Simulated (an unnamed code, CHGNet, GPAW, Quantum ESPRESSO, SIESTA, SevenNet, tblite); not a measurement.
# SIESTA runs on void in P4S5 (90 atoms)

Aim: run void in P4S5 (90 atoms) in SIESTA and see how near its forces come to a plane-wave reference.

Program: SIESTA 5.4.2. Level of theory: the method is named at each step. Results are calculated unless marked as measured.

## 1. The starting structure

The cell holds 90 atoms: 40 P and 50 S. Cell: a = 19.167 Å, b = 10.966 Å, c = 13.226 Å, α = 90.0°, β = 115.6°, γ = 90.0°. It derives from P4S5 (P2_1/m (measured, COD)), repeated 3×1×2. P2_1/m (COD entry) P4S5 (cell 6.389, 10.97, 6.613, 90, 115.7, 90), 3 x 1 x 2 conventional cells, the 8 P, 10 S nearest the centre removed; not relaxed, displaced by a Gaussian of 0.02 Å. Then every atom was moved at random, 0.02 Å r.m.s. a Cartesian component. Nearest the centre at fractional (0.533, 0.525, 0.521): P50 at 4.50 Å, P51 at 4.58 Å, S53 at 4.81 Å, S43 at 4.87 Å, S54 at 4.93 Å, S10 at 4.98 Å, P81 at 5.01 Å, S57 at 5.08 Å.

The yardstick, on the same geometry:

* method: Kohn-Sham DFT, PBE, PAW, plane waves (unnamed code); cutoff 420 eV, Γ point, fermi-dirac smearing of 0.05 eV; PAW set soft_2
* r.m.s. force component: 0.6127 eV/Å
* longest force: 2.968 eV/Å
* pressure: 1.102 GPa
* SCF cycles: 19
* time: 34 s on 4 threads of Intel Xeon 6975P-C (Granite Rapids), shared host
* CPU time: 2.1 min

## 2. PBE, DZP, shift 0.01 Ry, mesh 300 Ry

Method: Kohn-Sham DFT, PBE, PseudoDojo 0.4.1 norm-conserving pseudopotentials (converted to PSML), numerical atomic orbitals (DZP), diagonalisation.

The .psml files are PseudoDojo norm-conserving potentials that we converted to this format, checked against plane waves on the same files for H, C, O, Si, Ge and Ca alone.

input.fdf reads:

```
SystemLabel cell
NumberOfAtoms 90
NumberOfSpecies 2
%block ChemicalSpeciesLabel
  1 15 P
  2 16 S
%endblock ChemicalSpeciesLabel
LatticeConstant 1.0 Ang
%block LatticeVectors
  19.16700 0.00000 0.00000
  0.00000 10.96600 0.00000
  -5.72517 0.00000 11.92265
%endblock LatticeVectors
PAO.BasisSize DZP
PAO.EnergyShift 0.01 Ry
XC.Functional GGA
XC.Authors PBE
MeshCutoff 300 Ry
%block kgrid_Monkhorst_Pack
  1 0 0 0.0
  0 1 0 0.0
  0 0 1 0.0
%endblock kgrid_Monkhorst_Pack
SolutionMethod diagon
OccupationFunction FD
ElectronicTemperature 580 K
SCF.Mixer.Method Pulay
SCF.Mixer.Weight 0.05
SCF.Mixer.History 8
SCF.Mix Hamiltonian
MaxSCFIterations 300
SCF.DM.Tolerance 1e-04
SCF.H.Tolerance 1.0e-3 eV
WriteForces T
Write.HirshfeldPop T
Write.VoronoiPop T
Write.DM F
Write.H F
XML.Write F
AtomicCoordinatesFormat Fractional
%block AtomicCoordinatesAndAtomicSpecies
  0.14067 0.14694 0.42753 1
  0.19408 0.64858 0.06998 1
  0.19121 0.85576 0.07239 1
  0.14098 0.35497 0.43003 1
  0.28875 0.24802 0.38909 1
  0.03930 0.75349 0.11373 1
  0.09536 0.24854 0.16871 1
  0.23841 0.74857 0.33273 1
  0.07464 0.10632 0.25954 2
  0.26070 0.60473 0.24569 2
  0.25944 0.89994 0.24164 2
  0.07722 0.39214 0.25557 2
  0.25454 0.10527 0.45706 2
  0.07998 0.60394 0.04172 2
  0.07667 0.89319 0.04077 2
  0.25656 0.39347 0.45738 2
  0.21361 0.25329 0.21536 2
  0.11435 0.74503 0.28533 2
  0.13972 0.14741 0.93048 1
  0.19292 0.64611 0.56987 1
  0.19255 0.85119 0.57212 1
  0.14054 0.35184 0.93233 1
  0.28492 0.24558 0.88189 1
  0.04181 0.74995 0.61087 1
  0.09614 0.25511 0.67083 1
  0.23922 0.75230 0.83070 1
  0.07316 0.10598 0.75989 2
  0.25795 0.60130 0.73897 2
  0.25723 0.89434 0.74221 2
  0.07616 0.39623 0.76104 2
  0.25702 0.10504 0.95918 2
  0.07497 0.60484 0.54003 2
  0.07771 0.89442 0.54147 2
  0.25594 0.39376 0.96119 2
  0.21771 0.25026 0.71268 2
  0.12157 0.74882 0.79488 2
  0.52822 0.64829 0.06760 1
  0.52822 0.85228 0.07626 1
  0.37568 0.74929 0.11548 1
  0.42867 0.25367 0.17134 1
  0.40792 0.10458 0.25400 2
  0.59360 0.88668 0.24287 2
  0.58900 0.10541 0.45986 2
  0.41371 0.60477 0.03886 2
  0.41026 0.89373 0.04016 2
  0.54774 0.25243 0.21156 2
  0.47622 0.14432 0.93096 1
  0.47478 0.35767 0.93391 1
  0.62291 0.25024 0.88614 1
  0.42890 0.25161 0.67015 1
  0.57320 0.74749 0.83452 1
  0.40752 0.10505 0.75420 2
  0.59189 0.89193 0.74110 2
  0.40828 0.39789 0.76168 2
  0.58720 0.10540 0.95717 2
  0.58989 0.39857 0.95886 2
[... 30 atom lines left out ...]
  0.74275 0.89470 0.53850 2
  0.92458 0.39229 0.96369 2
  0.88061 0.25117 0.70646 2
  0.78634 0.75467 0.79131 2
%endblock AtomicCoordinatesAndAtomicSpecies
```

On the command line:

```
$ OMP_NUM_THREADS=1 mpirun -np 2 siesta < input.fdf > output.txt
```

Output:

```text
Version         : 5.4.2
reinit: System Name:
reinit: System Label: cell
initatom: Reading input for the pseudopotentials and atomic orbitals ----------
Species number:   1 Atomic number:   15 Label: P
Species number:   2 Atomic number:   16 Label: S
Ground state valence configuration (from tables):   3s02  3p03  3d00  4f00
Ground state valence configuration (from tables):   3s02  3p04  3d00  4f00
---- Processing specs for species: P
GGA--PBE XC_GGA_X_PBE--XC_GGA_C_PBE pb
---- Processing specs for species: S
GGA--PBE XC_GGA_X_PBE--XC_GGA_C_PBE pb
P pseudopotential only contains V_ls up to l=2 -- lmxkb reset.
S pseudopotential only contains V_ls up to l=2 -- lmxkb reset.
Using PAO.SplitTailNorm
%block ChemicalSpeciesLabel
    1   15 P                       # Species index, atomic number, species label
    2   16 S                       # Species index, atomic number, species label
%endblock ChemicalSpeciesLabel
%block PAO.Basis                 # Define Basis set
P                     2                    # Species label, number of l-shells
 n=3   0   2                         # n, l, Nzeta
   4.859      3.414
   1.000      1.000
 n=3   1   2 P   1                   # n, l, Nzeta, Polarization, NzetaPol
   6.081      4.321
   1.000      1.000
S                     2                    # Species label, number of l-shells
 n=3   0   2                         # n, l, Nzeta
   4.449      3.085
   1.000      1.000
 n=3   1   2 P   1                   # n, l, Nzeta, Polarization, NzetaPol
   5.501      3.851
   1.000      1.000
%endblock PAO.Basis
coor:   Atomic-coordinates input format  =     Fractional
siesta: System type = bulk
initatomlists: Number of atoms, orbitals, and projectors:     90  1170  1620
siesta: ******************** Simulation parameters ****************************
Total number of electrons:   500.000000
Total ionic charge:   500.000000
 Kpoints in:            1 . Kpoints trimmed:            1
siesta: k-grid: Number of k-points = 1
siesta: k-points from Monkhorst-Pack grid
siesta: k-cutoff (effective) =     5.483 Ang
siesta: k-point supercell and displacements
siesta: k-grid:     1     0     0      0.000
siesta: k-grid:     0     1     0      0.000
siesta: k-grid:     0     0     1      0.000
                     ====================================
                        Single-point calculation
                     ====================================
outcell: Unit cell vectors (Ang):
       19.167000    0.000000    0.000000
        0.000000   10.966000    0.000000
       -5.725170    0.000000   11.922650
outcell: Cell vector modules (Ang)   :   19.167000   10.966000   13.226003
outcell: Cell angles (23,13,12) (deg):     90.0000    115.6500     90.0000
outcell: Cell volume (Ang**3)        :   2505.9660
Gamma-point calculation with multiply-connected orbital pairs
Folding of H and S implicitly performed
Gamma-point calculation with multiply-connected orbital pairs
Folding of H and S implicitly performed
new_DM -- step:     1
Initializing Density Matrix...
Attempting to read DM from file... Failed...
DM filled with atomic data:
InitMesh: MESH = 192 x 120 x 128 = 2949120
InitMesh: Mesh cutoff (required, used) =   300.000   318.549 Ry
stepf: Fermi-Dirac step function
        iscf     Eharris(eV)        E_KS(eV)     FreeEng(eV)     dDmax    Ef(eV) dHmax(eV)
   scf:    1   -22381.384646   -22472.088090   -22472.251516  0.885837 -4.535356 22.841765
   scf:    2   -22506.830915   -22504.480081   -22504.693676  1.022875 -4.420957  5.394530
   scf:    3   -22511.764425   -22509.554815   -22509.798309  0.195864 -4.451830  3.759645
   scf:    4   -22513.459781   -22512.431827   -22512.715296  0.236876 -4.445060  2.176416
   scf:    5   -22513.662532   -22513.452843   -22513.731070  0.125518 -4.469677  1.567571
   scf:    6   -22510.866373   -22513.201351   -22513.491143  0.238458 -4.454183  5.064576
[...]
scf:   24   -22515.374664   -22515.374652   -22515.685275  0.000103 -4.604084  0.001540
   scf:   25   -22515.374658   -22515.374655   -22515.685279  0.000102 -4.603841  0.001665
   scf:   26   -22515.374641   -22515.374648   -22515.685280  0.000094 -4.603790  0.000700
SCF Convergence by DM+H criterion
max |DM_out - DM_in|         :     0.0000935295
max |H_out - H_in|      (eV) :     0.0007003232
SCF cycle converged after 26 iterations
Using DM_out to compute the final energy and forces
siesta: E_KS(eV) =           -22515.3746
siesta: E_KS - E_eggbox =    -22515.3746
siesta: Atomic forces (eV/Ang):
     1   -0.841948   -0.273059    0.742520
     2    0.129811   -0.426309    0.196593
     3    0.796388    0.386447   -0.281656
     4   -0.302851    0.303550   -0.059119
     5    1.731470    0.081008   -0.560514
     6   -0.029143   -0.805340   -0.278224
[...]
88   -0.609925    0.547607   -0.232858
    89    0.382105    0.105968    0.369620
    90    1.287537   -0.044145    0.139955
----------------------------------------
   Tot   -0.002552   -0.005468   -0.000917
----------------------------------------
   Max    1.976657
   Res    0.652846    sqrt( Sum f_i^2 / 3N )
----------------------------------------
   Max    1.976657    constrained
Stress tensor Voigt[x,y,z,yz,xz,xy] (kbar):       -4.07      -10.59       -1.94       -1.56        2.28        1.26
(Free)E + p*V (eV/cell)   -22507.0294
Target enthalpy (eV/cell)   -22515.6853
siesta: Program's energy decomposition (eV):
siesta: Ebs     =     -5408.329462
siesta: Eions   =     41484.500256
siesta: Ena     =     13987.388545
siesta: Ekin    =      8016.318231
siesta: Enl     =      3193.460343
siesta: DEna    =       280.545654
siesta: DUscf   =        12.729229
siesta: Ex      =     -5900.182050
siesta: Ec      =      -621.134345
siesta: Exc     =     -6521.316395
siesta: Eharris =    -22515.374641
siesta: Etot    =    -22515.374648
siesta: FreeEng =    -22515.685280
siesta: Final energy (eV):
siesta:  Band Struct. =   -5408.329462
siesta:       Kinetic =    8016.318231
siesta:       Hartree =    9749.227039
siesta:         Exch. =   -5900.182050
siesta:         Corr. =    -621.134345
siesta:   Exch.-corr. =   -6521.316395
siesta:  Ion-electron =  -26411.013116
siesta:       Ion-ion =   -7348.590408
siesta:         Total =  -22515.374648
siesta:         Fermi =      -4.603790
siesta: Stress tensor (static) (eV/Ang**3):
siesta:    -0.002542    0.000789    0.001423
siesta:     0.000790   -0.006612   -0.000973
siesta:     0.001423   -0.000973   -0.001208
siesta: Cell volume =       2505.966029 Ang**3
siesta: Pressure (static):
siesta:                Solid            Molecule  Units
siesta:           0.00003762         -0.00007161  Ry/Bohr**3
siesta:           0.00345411         -0.00657451  eV/Ang**3
siesta:           5.53410187        -10.53353190  kBar
    Orbital volume contribution        =          40.890586 eV
    (Free)E + p_basis*V_orbitals       =      -22474.794694 eV
    (Free)Eharris+ p_basis*V_orbitals  =      -22474.794687 eV
Hirshfeld Atomic Populations:
Atom #   charge [q] valence [e]  Species
     1     0.040265    4.959735  P
     2     0.055582    4.944418  P
     3     0.045455    4.954545  P
     4     0.056509    4.943491  P
     5     0.083592    4.916408  P
     6     0.104504    4.895496  P
[...]
9    -0.047800    6.047800  S
    10    -0.052575    6.052575  S
    11    -0.043613    6.043613  S
    12    -0.059699    6.059699  S
    13    -0.040546    6.040546  S
    14    -0.074004    6.074004  S
[...]
--------------------
 Total    -0.000005
Voronoi Atomic Populations:
Atom #   charge [q] valence [e]  Species
[...]
80     0.094217    4.905783  P
    81     0.093712    4.906288  P
    82     0.130509    4.869491  P
[...]
88    -0.019477    6.019477  S
    89    -0.055682    6.055682  S
    90    -0.142632    6.142632  S
--------------------
 Total    -0.000004
```

Banners, paths, timers and routine set-up lines are dropped from the logs unmarked, and long logs keep their key lines alone; longer cuts are marked.

Against the reference:

| Item | Value |
| --- | --- |
| r.m.s. force component | 0.6529 eV/Å |
| r.m.s. difference of force components | 210.7 meV/Å |
| longest difference of force vectors | 533.4 meV/Å |
| force difference over r.m.s. force | 34.38 % |
| slope of forces against the reference's | 1.009 |
| correlation of force components | 0.9465 |
| pressure | 0.5534 GPa |
| pressure difference | -0.5487 GPa |

This run lies far from the reference in forces at the same functional.

Length of the force difference by element (eV/Å):

| element | atoms | mean | most |
| --- | --- | --- | --- |
| P | 40 | 0.37 | 0.53 |
| S | 50 | 0.35 | 0.47 |

Local excerpt of 11 atoms (numbers count through the whole input) about S45, picked at random; x, y, z are measured from there.

| atom | x | y | z | distance (Å) | bonds | Hirshfeld charge (e) | Fx | Fy | Fz (eV/Å) |
| --- | --- | --- | --- | --- | --- | --- | --- | --- | --- |
| S45 | 0.00 | 0.00 | 0.00 | 0.00 | 2 | -0.03 | -0.96 | 0.11 | 0.13 |
| P39 | -1.09 | -1.58 | 0.90 | 2.12 | 2 | 0.09 | 0.42 | 0.29 | -0.91 |
| P38 | 2.05 | -0.45 | 0.43 | 2.15 | 3 | 0.06 | 0.52 | 0.12 | 0.56 |
| S44 | 0.07 | -3.17 | -0.02 | 3.17 | 2 | 0.00 | 0.11 | -0.22 | 0.94 |
| S42 | 2.35 | -0.08 | 2.42 | 3.37 | 1 | -0.13 | 0.14 | -0.15 | -0.09 |
| P37 | 2.10 | -2.69 | 0.33 | 3.43 | 2 | 0.08 | -0.30 | 0.17 | -0.88 |
| S31 | -2.47 | 2.32 | -0.97 | 3.52 | 2 | -0.04 | -0.67 | -0.90 | 0.42 |
| P47 | 1.89 | 2.75 | -1.30 | 3.58 | 3 | 0.06 | -1.48 | 0.17 | 0.05 |
| P26 | -2.08 | -1.55 | -2.50 | 3.60 | 3 | 0.09 | -0.15 | -0.92 | 0.66 |
| S41 | -1.27 | 2.31 | 2.55 | 3.67 | 1 | -0.09 | 0.87 | 1.35 | -0.12 |
| S29 | -1.23 | 0.01 | -3.55 | 3.76 | 2 | -0.03 | 0.66 | 0.82 | 0.01 |

Forces lie 34 % from the reference's.

## 3. PBE, DZP, shift 0.04 Ry, mesh 300 Ry

Method: Kohn-Sham DFT, PBE, PseudoDojo 0.4.1 norm-conserving pseudopotentials (converted to PSML), numerical atomic orbitals (DZP), diagonalisation.

input.fdf: that of step 2 with these lines changed.

```diff
@@ -14,3 +14,3 @@
 PAO.BasisSize DZP
-PAO.EnergyShift 0.01 Ry
+PAO.EnergyShift 0.04 Ry
 XC.Functional GGA
```

Output:

```text
Version         : 5.4.2
reinit: System Name:
reinit: System Label: cell
initatom: Reading input for the pseudopotentials and atomic orbitals ----------
Species number:   1 Atomic number:   15 Label: P
Species number:   2 Atomic number:   16 Label: S
Ground state valence configuration (from tables):   3s02  3p03  3d00  4f00
Ground state valence configuration (from tables):   3s02  3p04  3d00  4f00
---- Processing specs for species: P
GGA--PBE XC_GGA_X_PBE--XC_GGA_C_PBE pb
---- Processing specs for species: S
GGA--PBE XC_GGA_X_PBE--XC_GGA_C_PBE pb
P pseudopotential only contains V_ls up to l=2 -- lmxkb reset.
S pseudopotential only contains V_ls up to l=2 -- lmxkb reset.
Using PAO.SplitTailNorm
%block ChemicalSpeciesLabel
[... lines left out ...]
Total number of electrons:   500.000000
[... lines left out ...]
stepf: Fermi-Dirac step function
        iscf     Eharris(eV)        E_KS(eV)     FreeEng(eV)     dDmax    Ef(eV) dHmax(eV)
[... lines left out ...]
SCF Convergence by DM+H criterion
[... lines left out ...]
SCF cycle converged after 28 iterations
[... lines left out ...]
   Max    2.533863
[... lines left out ...]
   Max    2.533863    constrained
Stress tensor Voigt[x,y,z,yz,xz,xy] (kbar):       79.27       62.28       81.80       -1.57        2.56        1.98
[... lines left out ...]
siesta: Enl     =      3270.858194
siesta: DEna    =       608.361111
siesta: DUscf   =        25.933377
siesta: Ex      =     -6000.342851
siesta: Ec      =      -626.070163
siesta: Exc     =     -6626.413015
siesta: Eharris =    -22396.312267
siesta: Etot    =    -22396.312267
siesta: FreeEng =    -22396.649099
siesta: Final energy (eV):
siesta:  Band Struct. =   -4475.558982
siesta:       Kinetic =    8416.120002
siesta:       Hartree =   10126.875621
siesta:         Exch. =   -6000.342851
siesta:         Corr. =    -626.070163
siesta:   Exch.-corr. =   -6626.413015
siesta:  Ion-electron =  -26500.767824
siesta:       Ion-ion =   -7812.127052
siesta:         Total =  -22396.312267
siesta:         Fermi =      -2.816085
siesta: Stress tensor (static) (eV/Ang**3):
siesta:     0.049477    0.001234    0.001599
siesta:     0.001234    0.038873   -0.000982
siesta:     0.001599   -0.000982    0.051054
siesta: Cell volume =       2505.966029 Ang**3
siesta: Pressure (static):
siesta:                Solid            Molecule  Units
siesta:          -0.00050610         -0.00068242  Ry/Bohr**3
siesta:          -0.04646798         -0.06265653  eV/Ang**3
siesta:         -74.44991935       -100.38682325  kBar
    Orbital volume contribution        =          23.745661 eV
    (Free)E + p_basis*V_orbitals       =      -22372.903438 eV
    (Free)Eharris+ p_basis*V_orbitals  =      -22372.903437 eV
Hirshfeld Atomic Populations:
Atom #   charge [q] valence [e]  Species
     1     0.020047    4.979953  P
     2     0.037215    4.962785  P
     3     0.027092    4.972908  P
[...]
9    -0.031779    6.031779  S
    10    -0.035144    6.035144  S
    11    -0.029611    6.029611  S
[...]
--------------------
 Total     0.000016
Voronoi Atomic Populations:
Atom #   charge [q] valence [e]  Species
[...]
81     0.078350    4.921650  P
    82     0.115774    4.884226  P
[...]
89    -0.044528    6.044528  S
    90    -0.121219    6.121219  S
--------------------
 Total     0.000016
```

Numbers from this run, and their distance from the reference:

- r.m.s. force component: 0.7226 eV/Å
- r.m.s. difference of force components: 240.2 meV/Å
- longest difference of force vectors: 1105 meV/Å
- force difference over r.m.s. force: 39.21 %
- slope of forces against the reference's: 1.119
- correlation of force components: 0.9485
- pressure: -7.445 GPa
- pressure difference: -8.547 GPa

This is a coarse setting, run to see what it loses.

Against the first run (34 %), the force difference from the reference is 39 %.

## 4. BLYP, PBE potentials, DZP, shift 0.01 Ry, mesh 300 Ry

Method: Kohn-Sham DFT, BLYP, PseudoDojo 0.4.1 norm-conserving pseudopotentials (converted to PSML), numerical atomic orbitals (DZP), diagonalisation.

input.fdf: that of step 3 with these lines changed.

```diff
@@ -14,5 +14,5 @@
 PAO.BasisSize DZP
-PAO.EnergyShift 0.04 Ry
+PAO.EnergyShift 0.01 Ry
 XC.Functional GGA
-XC.Authors PBE
+XC.Authors BLYP
 MeshCutoff 300 Ry
```

Output:

```text
Version         : 5.4.2
reinit: System Name:
reinit: System Label: cell
initatom: Reading input for the pseudopotentials and atomic orbitals ----------
Species number:   1 Atomic number:   15 Label: P
Species number:   2 Atomic number:   16 Label: S
Ground state valence configuration (from tables):   3s02  3p03  3d00  4f00
[... lines left out ...]
        iscf     Eharris(eV)        E_KS(eV)     FreeEng(eV)     dDmax    Ef(eV) dHmax(eV)
[... lines left out ...]
SCF Convergence by DM+H criterion
[... lines left out ...]
SCF cycle converged after 26 iterations
[... lines left out ...]
   Max    2.245611
[... lines left out ...]
   Max    2.245611    constrained
Stress tensor Voigt[x,y,z,yz,xz,xy] (kbar):      -35.43      -38.10      -31.89       -1.28        1.52        0.84
[... lines left out ...]
siesta: FreeEng =    -22406.271073
[... lines left out ...]
siesta:         Fermi =      -4.332798
[... lines left out ...]
siesta:           0.02193382          0.00419557  eV/Ang**3
siesta:          35.14185599          6.72203628  kBar
    Orbital volume contribution        =          41.710680 eV
    (Free)E + p_basis*V_orbitals       =      -22364.560393 eV
    (Free)Eharris+ p_basis*V_orbitals  =      -22364.560386 eV
Hirshfeld Atomic Populations:
Atom #   charge [q] valence [e]  Species
     1     0.048363    4.951637  P
     2     0.063426    4.936574  P
     3     0.053449    4.946551  P
[...]
9    -0.055746    6.055746  S
    10    -0.060415    6.060415  S
    11    -0.050795    6.050795  S
[...]
--------------------
 Total     0.000018
Voronoi Atomic Populations:
Atom #   charge [q] valence [e]  Species
[...]
81     0.099553    4.900447  P
    82     0.140414    4.859586  P
[...]
89    -0.061651    6.061651  S
    90    -0.150074    6.150074  S
--------------------
 Total     0.000019
```

Against the reference:

```
r.m.s. force component                  : 0.7712 eV/Å
r.m.s. difference of force components   : 450.2 meV/Å
longest difference of force vectors     : 897.4 meV/Å
force difference over r.m.s. force      : 73.48 %
slope of forces against the reference's : 1.022
correlation of force components         : 0.8121
pressure                                : 3.514 GPa
pressure difference                     : 2.412 GPa
```

Against the first run (34 %), the force difference from the reference is 73 %; the model has changed, so this is no error of the program alone.

[end of part 1 of 2]

[Also dropped from logs without a mark: logging warnings of Python, and SIESTA's first energy breakdown and zero terms.]

[Logs are printed without paths, hosts, clocks, repeated set-up lines and the standing remarks that a program may print on its own settings, such as how far it seeks lower states.]

[Hosts, paths, dates, database ids (printed as entryN), source tags and the programs' standing remarks are cut or masked in the printed files.]

[This study's Quantum ESPRESSO runs used version 7.5.]
